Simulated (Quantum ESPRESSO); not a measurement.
# Carriers in BaTe

Wanted: the gap, valleys, effective masses and constant-relaxation-time transport of BaTe.

Method: DFT LDA, scalar-relativistic, plane waves, GBRV ultrasoft pseudopotentials, in Quantum ESPRESSO 7.5.

### 1. The structure

Symmetry: Pm-3m, No. 221, cubic system. Conventional cell: a = 4.262 Å, b = 4.262 Å, c = 4.262 Å, α = 90.00°, β = 90.00°, γ = 90.00°. Ba has 8 Te at 3.69 Å nearest. Te has 8 Ba at 3.69 Å nearest. Farther neighbours and most contacts between anions are not listed.

### 2. A first look on a coarse mesh

A coarse mesh with broad smearing shows cheaply whether there is a gap and how far the cell is from rest. The later settings follow from it.

Input file probe.in:

```
 &control
    calculation='scf',
    prefix='x',
    outdir='./tmp',
    pseudo_dir='./pseudo',
    tprnfor=.true.,
    tstress=.true.,
    verbosity='high',
 /
 &system
    ibrav=0,
    nat=2,
    ntyp=2,
    ecutwfc=40.0,
    ecutrho=240.0,
    occupations='smearing',
    smearing='gaussian',
    degauss=0.01,
 /
 &electrons
    conv_thr=1.0d-07,
    mixing_beta=0.7,
    electron_maxstep=100,
 /
ATOMIC_SPECIES
 Ba    137.3270  Ba.upf
 Te    127.6000  Te.upf
CELL_PARAMETERS angstrom
     4.262466000    0.000000000    0.000000000
     0.000000000    4.262466000    0.000000000
     0.000000000    0.000000000    4.262466000
ATOMIC_POSITIONS crystal
 Ba     0.000000000   0.000000000   0.000000000
 Te     0.500000000   0.500000000   0.500000000
K_POINTS automatic
 4 4 4 0 0 0
```

Started as:

```bash
OMP_NUM_THREADS=1 mpirun -n 4 pw.x -nk 4 -in probe.in > probe.out
```

What it wrote:

```text
Program PWSCF v.7.5

     This program is part of the open-source Quantum ESPRESSO suite
     for quantum simulation of materials; please cite
         "P. Giannozzi et al., J. Phys.:Condens. Matter 21 395502 (2009);
         "P. Giannozzi et al., J. Phys.:Condens. Matter 29 465901 (2017);
         "P. Giannozzi et al., J. Chem. Phys. 152 154105 (2020);
     in publications or presentations arising from this work. More details at

     Message from routine setup:
     using ibrav=0 with symmetry is DISCOURAGED, use correct ibrav instead

     G-vector sticks info
     --------------------
     sticks:   dense  smooth     PW     G-vecs:    dense   smooth      PW
     Sum        1237     829    249                32795    17845    2969

     Using Slab Decomposition

     bravais-lattice index     =            0
     lattice parameter (alat)  =       8.0549  a.u.
     unit-cell volume          =     522.6120 (a.u.)^3
     number of atoms/cell      =            2
     number of atomic types    =            2
     number of electrons       =        16.00
     number of Kohn-Sham states=           12
     kinetic-energy cutoff     =      40.0000  Ry
     charge density cutoff     =     240.0000  Ry
     scf convergence threshold =      1.0E-07
     mixing beta               =       0.7000
     number of iterations used =            8  plain     mixing
     Exchange-correlation= SLA  PZ   NOGX NOGC
                           (   1   1   0   0   0   0   0)

     celldm(1)=   8.054893  celldm(2)=   0.000000  celldm(3)=   0.000000
     celldm(4)=   0.000000  celldm(5)=   0.000000  celldm(6)=   0.000000

     crystal axes: (cart. coord. in units of alat)
               a(1) = (   1.000000   0.000000   0.000000 )
               a(2) = (   0.000000   1.000000   0.000000 )
               a(3) = (   0.000000   0.000000   1.000000 )

     reciprocal axes: (cart. coord. in units 2 pi/alat)
               b(1) = (  1.000000  0.000000  0.000000 )
               b(2) = (  0.000000  1.000000  0.000000 )
               b(3) = (  0.000000  0.000000  1.000000 )

     PseudoPot. # 1 for Ba read from file:
     ./pseudo/Ba.upf
     Pseudo is Ultrasoft + core correction, Zval = 10.0
     Using radial grid of  907 points,  7 beta functions with:
                l(1) =   0
                l(2) =   0
                l(3) =   1
                l(4) =   1
                l(5) =   2
                l(6) =   2
                l(7) =   3
     Q(r) pseudized with  6 coefficients,  rinner =    1.700   1.700   1.700
                                                       1.700   1.700   1.700
                                                       1.700

     PseudoPot. # 2 for Te read from file:
     ./pseudo/Te.upf
     Pseudo is Ultrasoft + core correction, Zval =  6.0
     Using radial grid of  891 points,  5 beta functions with:
                l(1) =   0
                l(2) =   0
                l(3) =   1
                l(4) =   1
                l(5) =   2
     Q(r) pseudized with  6 coefficients,  rinner =    1.800   1.800   1.800
                                                       1.800   1.800

     atomic species   valence    mass     pseudopotential
     Ba               10.00   137.32700     Ba( 1.00)
     Te                6.00   127.60000     Te( 1.00)

     48 Sym. Ops., with inversion, found

                                    s                        frac. trans.

      isym =  1     identity

 cryst.   s( 1) = (     1          0          0      )
                  (     0          1          0      )
                  (     0          0          1      )

 cart.    s( 1) = (  1.0000000  0.0000000  0.0000000 )
                  (  0.0000000  1.0000000  0.0000000 )
                  (  0.0000000  0.0000000  1.0000000 )

      isym =  2     180 deg rotation - cart. axis [0,0,1]

 cryst.   s( 2) = (    -1          0          0      )
                  (     0         -1          0      )
                  (     0          0          1      )

 cart.    s( 2) = ( -1.0000000  0.0000000  0.0000000 )
                  (  0.0000000 -1.0000000  0.0000000 )
                  (  0.0000000  0.0000000  1.0000000 )

      isym =  3     180 deg rotation - cart. axis [0,1,0]

 cryst.   s( 3) = (    -1          0          0      )
                  (     0          1          0      )
                  (     0          0         -1      )

 cart.    s( 3) = ( -1.0000000  0.0000000  0.0000000 )
                  (  0.0000000  1.0000000  0.0000000 )
                  (  0.0000000  0.0000000 -1.0000000 )

      isym =  4     180 deg rotation - cart. axis [1,0,0]

 cryst.   s( 4) = (     1          0          0      )
                  (     0         -1          0      )
                  (     0          0         -1      )

 cart.    s( 4) = (  1.0000000  0.0000000  0.0000000 )
                  (  0.0000000 -1.0000000  0.0000000 )
                  (  0.0000000  0.0000000 -1.0000000 )

      isym =  5     180 deg rotation - cart. axis [1,1,0]

 cryst.   s( 5) = (     0          1          0      )
[...]
cart.    s( 5) = (  0.0000000  1.0000000  0.0000000 )
[...]
isym =  6     180 deg rotation - cart. axis [1,-1,0]

 cryst.   s( 6) = (     0         -1          0      )
[...]
cart.    s( 6) = (  0.0000000 -1.0000000  0.0000000 )
[...]
isym =  7      90 deg rotation - cart. axis [0,0,-1]

 cryst.   s( 7) = (     0         -1          0      )
[...]
cart.    s( 7) = (  0.0000000  1.0000000  0.0000000 )
[...]
isym =  8      90 deg rotation - cart. axis [0,0,1]

 cryst.   s( 8) = (     0          1          0      )
[...]
cart.    s( 8) = (  0.0000000 -1.0000000  0.0000000 )
[...]
isym =  9     180 deg rotation - cart. axis [1,0,1]

 cryst.   s( 9) = (     0          0          1      )
[...]
cart.    s( 9) = (  0.0000000  0.0000000  1.0000000 )
[...]
isym = 10     180 deg rotation - cart. axis [-1,0,1]

 cryst.   s(10) = (     0          0         -1      )
[...]
cart.    s(10) = (  0.0000000  0.0000000 -1.0000000 )
[...]
isym = 11      90 deg rotation - cart. axis [0,1,0]

 cryst.   s(11) = (     0          0         -1      )
[...]
cart.    s(11) = (  0.0000000  0.0000000  1.0000000 )
[...]
isym = 12      90 deg rotation - cart. axis [0,-1,0]

 cryst.   s(12) = (     0          0          1      )
[...]
End of self-consistent calculation

          k = 0.0000 0.0000 0.0000 (  2205 PWs)   bands (ev):

   -21.0947  -6.0679  -6.0679  -6.0679  -3.4337   6.6191   6.6191   6.6191
     7.6796   7.6796   9.1239  11.5248

     occupation numbers
     1.0000   1.0000   1.0000   1.0000   1.0000   1.0000   1.0000   1.0000
     0.0001   0.0001   0.0000   0.0000

          k = 0.0000 0.0000 0.2500 (  2252 PWs)   bands (ev):

   -21.0816  -6.3771  -6.0428  -6.0428  -3.0571   4.6980   6.3810   6.3810
     8.0154   9.2118  10.9661  11.7276

     occupation numbers
     1.0000   1.0000   1.0000   1.0000   1.0000   1.0000   1.0000   1.0000
     0.0000   0.0000   0.0000   0.0000

          k = 0.0000 0.0000-0.5000 (  2240 PWs)   bands (ev):

   -21.0683  -6.6388  -6.0174  -6.0174  -2.6864   3.5984   6.1490   6.1490
     8.5061  11.2443  11.7289  11.8580

     occupation numbers
     1.0000   1.0000   1.0000   1.0000   1.0000   1.0000   1.0000   1.0000
     0.0000   0.0000   0.0000   0.0000

          k = 0.0000 0.2500 0.2500 (  2241 PWs)   bands (ev):

   -21.0687  -6.3549  -6.2529  -6.0205  -2.9104   4.7046   5.4569   6.4472
     8.6892   9.9102  10.1190  10.5206

     occupation numbers
     1.0000   1.0000   1.0000   1.0000   1.0000   1.0000   1.0000   1.0000
     0.0000   0.0000   0.0000   0.0000

          k = 0.0000 0.2500-0.5000 (  2210 PWs)   bands (ev):

   -21.0559  -6.5379  -6.2301  -5.9979  -2.7806   4.1951   5.4513   6.4862
     8.6275  10.2163  10.5686  11.0246

     occupation numbers
     1.0000   1.0000   1.0000   1.0000   1.0000   1.0000   1.0000   1.0000
     0.0000   0.0000   0.0000   0.0000

          k = 0.0000-0.5000-0.5000 (  2216 PWs)   bands (ev):

   -21.0433  -6.4290  -6.4290  -5.9783  -2.8883   4.9764   4.9764   6.9703
     7.8409   9.4354   9.8647   9.8647

     occupation numbers
     1.0000   1.0000   1.0000   1.0000   1.0000   1.0000   1.0000   0.9999
     0.0000   0.0000   0.0000   0.0000

          k = 0.2500 0.2500 0.2500 (  2238 PWs)   bands (ev):

   -21.0563  -6.3159  -6.2201  -6.2201  -2.8256   5.1799   5.1799   5.2188
     9.5935   9.5935  10.3583  11.6511

     occupation numbers
     1.0000   1.0000   1.0000   1.0000   1.0000   1.0000   1.0000   1.0000
     0.0000   0.0000   0.0000   0.0000

          k = 0.2500 0.2500-0.5000 (  2232 PWs)   bands (ev):

   -21.0437  -6.4651  -6.2120  -6.1868  -2.7471   4.3946   4.9103   5.7899
     9.3864   9.5412   9.9986  12.4531

     occupation numbers
     1.0000   1.0000   1.0000   1.0000   1.0000   1.0000   1.0000   1.0000
     0.0000   0.0000   0.0000   0.0000

          k = 0.2500-0.5000-0.5000 (  2268 PWs)   bands (ev):

   -21.0315  -6.3889  -6.3889  -6.1683  -2.7169   4.5106   4.5106   5.1680
     9.1449  10.5759  10.5759  11.7088

     occupation numbers
     1.0000   1.0000   1.0000   1.0000   1.0000   1.0000   1.0000   1.0000
     0.0000   0.0000   0.0000   0.0000

          k =-0.5000-0.5000-0.5000 (  2272 PWs)   bands (ev):

   -21.0195  -6.3479  -6.3479  -6.3479  -2.5231   4.1159   4.1159   4.1159
    11.5458  11.5458  11.5458  13.2517

     occupation numbers
     1.0000   1.0000   1.0000   1.0000   1.0000   1.0000   1.0000   1.0000
     0.0000   0.0000   0.0000   0.0000

     the Fermi energy is     7.3299 ev

!    total energy              =     -97.12906059 Ry
     estimated scf accuracy    <          7.0E-09 Ry
     smearing contrib. (-TS)   =      -0.00000048 Ry
     internal energy E=F+TS    =     -97.12906011 Ry

     The total energy is F=E-TS. E is the sum of the following terms:
     one-electron contribution =      -2.56563794 Ry
     hartree contribution      =       7.47313764 Ry
     xc contribution           =     -42.18415054 Ry
     ewald contribution        =     -59.85240927 Ry

     convergence has been achieved in   8 iterations

     negative rho (up, down):  8.993E-02 0.000E+00

     Forces acting on atoms (cartesian axes, Ry/au):

     atom    1 type  1   force =     0.00000000    0.00000000    0.00000000
     atom    2 type  2   force =     0.00000000    0.00000000    0.00000000
     The non-local contrib.  to forces
     atom    1 type  1   force =     0.00000000    0.00000000    0.00000000
     atom    2 type  2   force =     0.00000000    0.00000000    0.00000000
     The ionic contribution  to forces
     atom    1 type  1   force =    -0.00000000   -0.00000000   -0.00000000
     atom    2 type  2   force =     0.00000000    0.00000000    0.00000000
     The local contribution  to forces
     atom    1 type  1   force =    -0.00000000   -0.00000000   -0.00000000
     atom    2 type  2   force =     0.00000000    0.00000000    0.00000000
     The core correction contribution to forces
     atom    1 type  1   force =     0.00000000    0.00000000   -0.00000000
     atom    2 type  2   force =     0.00000000    0.00000000   -0.00000000
     The Hubbard contrib.    to forces
     atom    1 type  1   force =     0.00000000    0.00000000    0.00000000
     atom    2 type  2   force =     0.00000000    0.00000000    0.00000000
     The SCF correction term to forces
     atom    1 type  1   force =     0.00000000   -0.00000000   -0.00000000
     atom    2 type  2   force =     0.00000000   -0.00000000    0.00000000

     Total force =     0.000000     Total SCF correction =     0.000000

     Computing stress (Cartesian axis) and pressure

     negative rho (up, down):  8.993E-02 0.000E+00
          total   stress  (Ry/bohr**3)                   (kbar)     P=      -30.91
  -0.00021013   0.00000000   0.00000000          -30.91        0.00        0.00
   0.00000000  -0.00021013   0.00000000            0.00      -30.91        0.00
   0.00000000   0.00000000  -0.00021013            0.00        0.00      -30.91

     kinetic stress (kbar)   3442.65      0.00      0.00
                                0.00   3442.65      0.00
                                0.00      0.00   3442.65

     local   stress (kbar)   5303.86      0.00      0.00
                                0.00   5303.86      0.00
                                0.00      0.00   5303.86

     nonloc. stress (kbar)  -2124.62      0.00      0.00
                                0.00  -2124.62      0.00
                                0.00      0.00  -2124.62

     hartree stress (kbar)    701.18      0.00     -0.00
                                0.00    701.18      0.00
                               -0.00      0.00    701.18

     exc-cor stress (kbar)   7284.17      0.00      0.00
                                0.00   7284.17      0.00
                                0.00      0.00   7284.17

     corecor stress (kbar)  -9022.39      0.00     -0.00
                                0.00  -9022.39     -0.00
                               -0.00     -0.00  -9022.39

     ewald   stress (kbar)  -5615.76      0.00      0.00
                                0.00  -5615.76      0.00
                                0.00      0.00  -5615.76

     hubbard stress (kbar)      0.00      0.00      0.00
                                0.00      0.00      0.00
[...]
DFT-D   stress (kbar)      0.00      0.00      0.00
[...]
XDM     stress (kbar)      0.00      0.00      0.00
[...]
dft-nl  stress (kbar)      0.00      0.00      0.00
                                0.00      0.00      0.00
                                0.00      0.00      0.00

     TS-vdW  stress (kbar)      0.00      0.00      0.00
                                0.00      0.00      0.00
                                0.00      0.00      0.00

     MDB     stress (kbar)      0.00      0.00      0.00
                                0.00      0.00      0.00
                                0.00      0.00      0.00

     3D-RISM stress (kbar)      0.00      0.00      0.00
                                0.00      0.00      0.00
                                0.00      0.00      0.00

     Writing all to output data dir ./tmp/x.save/ :
     XML data file, charge density, pseudopotentials, collected wavefunctions

   JOB DONE.
```

Wall time 3.7 s (4 MPI ranks of Arm Neoverse V2, shared host); peak memory 0.12 GiB.

A gap read on the k-mesh alone can miss the band edges.

Numbers from this step:

| Quantity | Value |
| --- | --- |
| free energy | -1321.5082 eV |
| energy per atom | -660.7541 eV |
| volume per atom | 38.72 Å³ |
| pressure | -3.091 GPa |
| gap on the ground-state mesh | 0.7093 eV |

The cell starts stretched (-3.1 GPa), and the mesh shows a gap of 0.71 eV.

(Part 1 of 5 ends here.)

[Launcher and loader lines and one remark on files are left out of these logs.]

[Logs are printed without paths, hosts, clocks, repeated set-up lines and the standing remarks that a program may print on its own settings, such as how far it seeks lower states.]

[Hosts, paths, dates, database ids (printed as entryN), source tags and the programs' standing remarks are cut or masked in the printed files.]
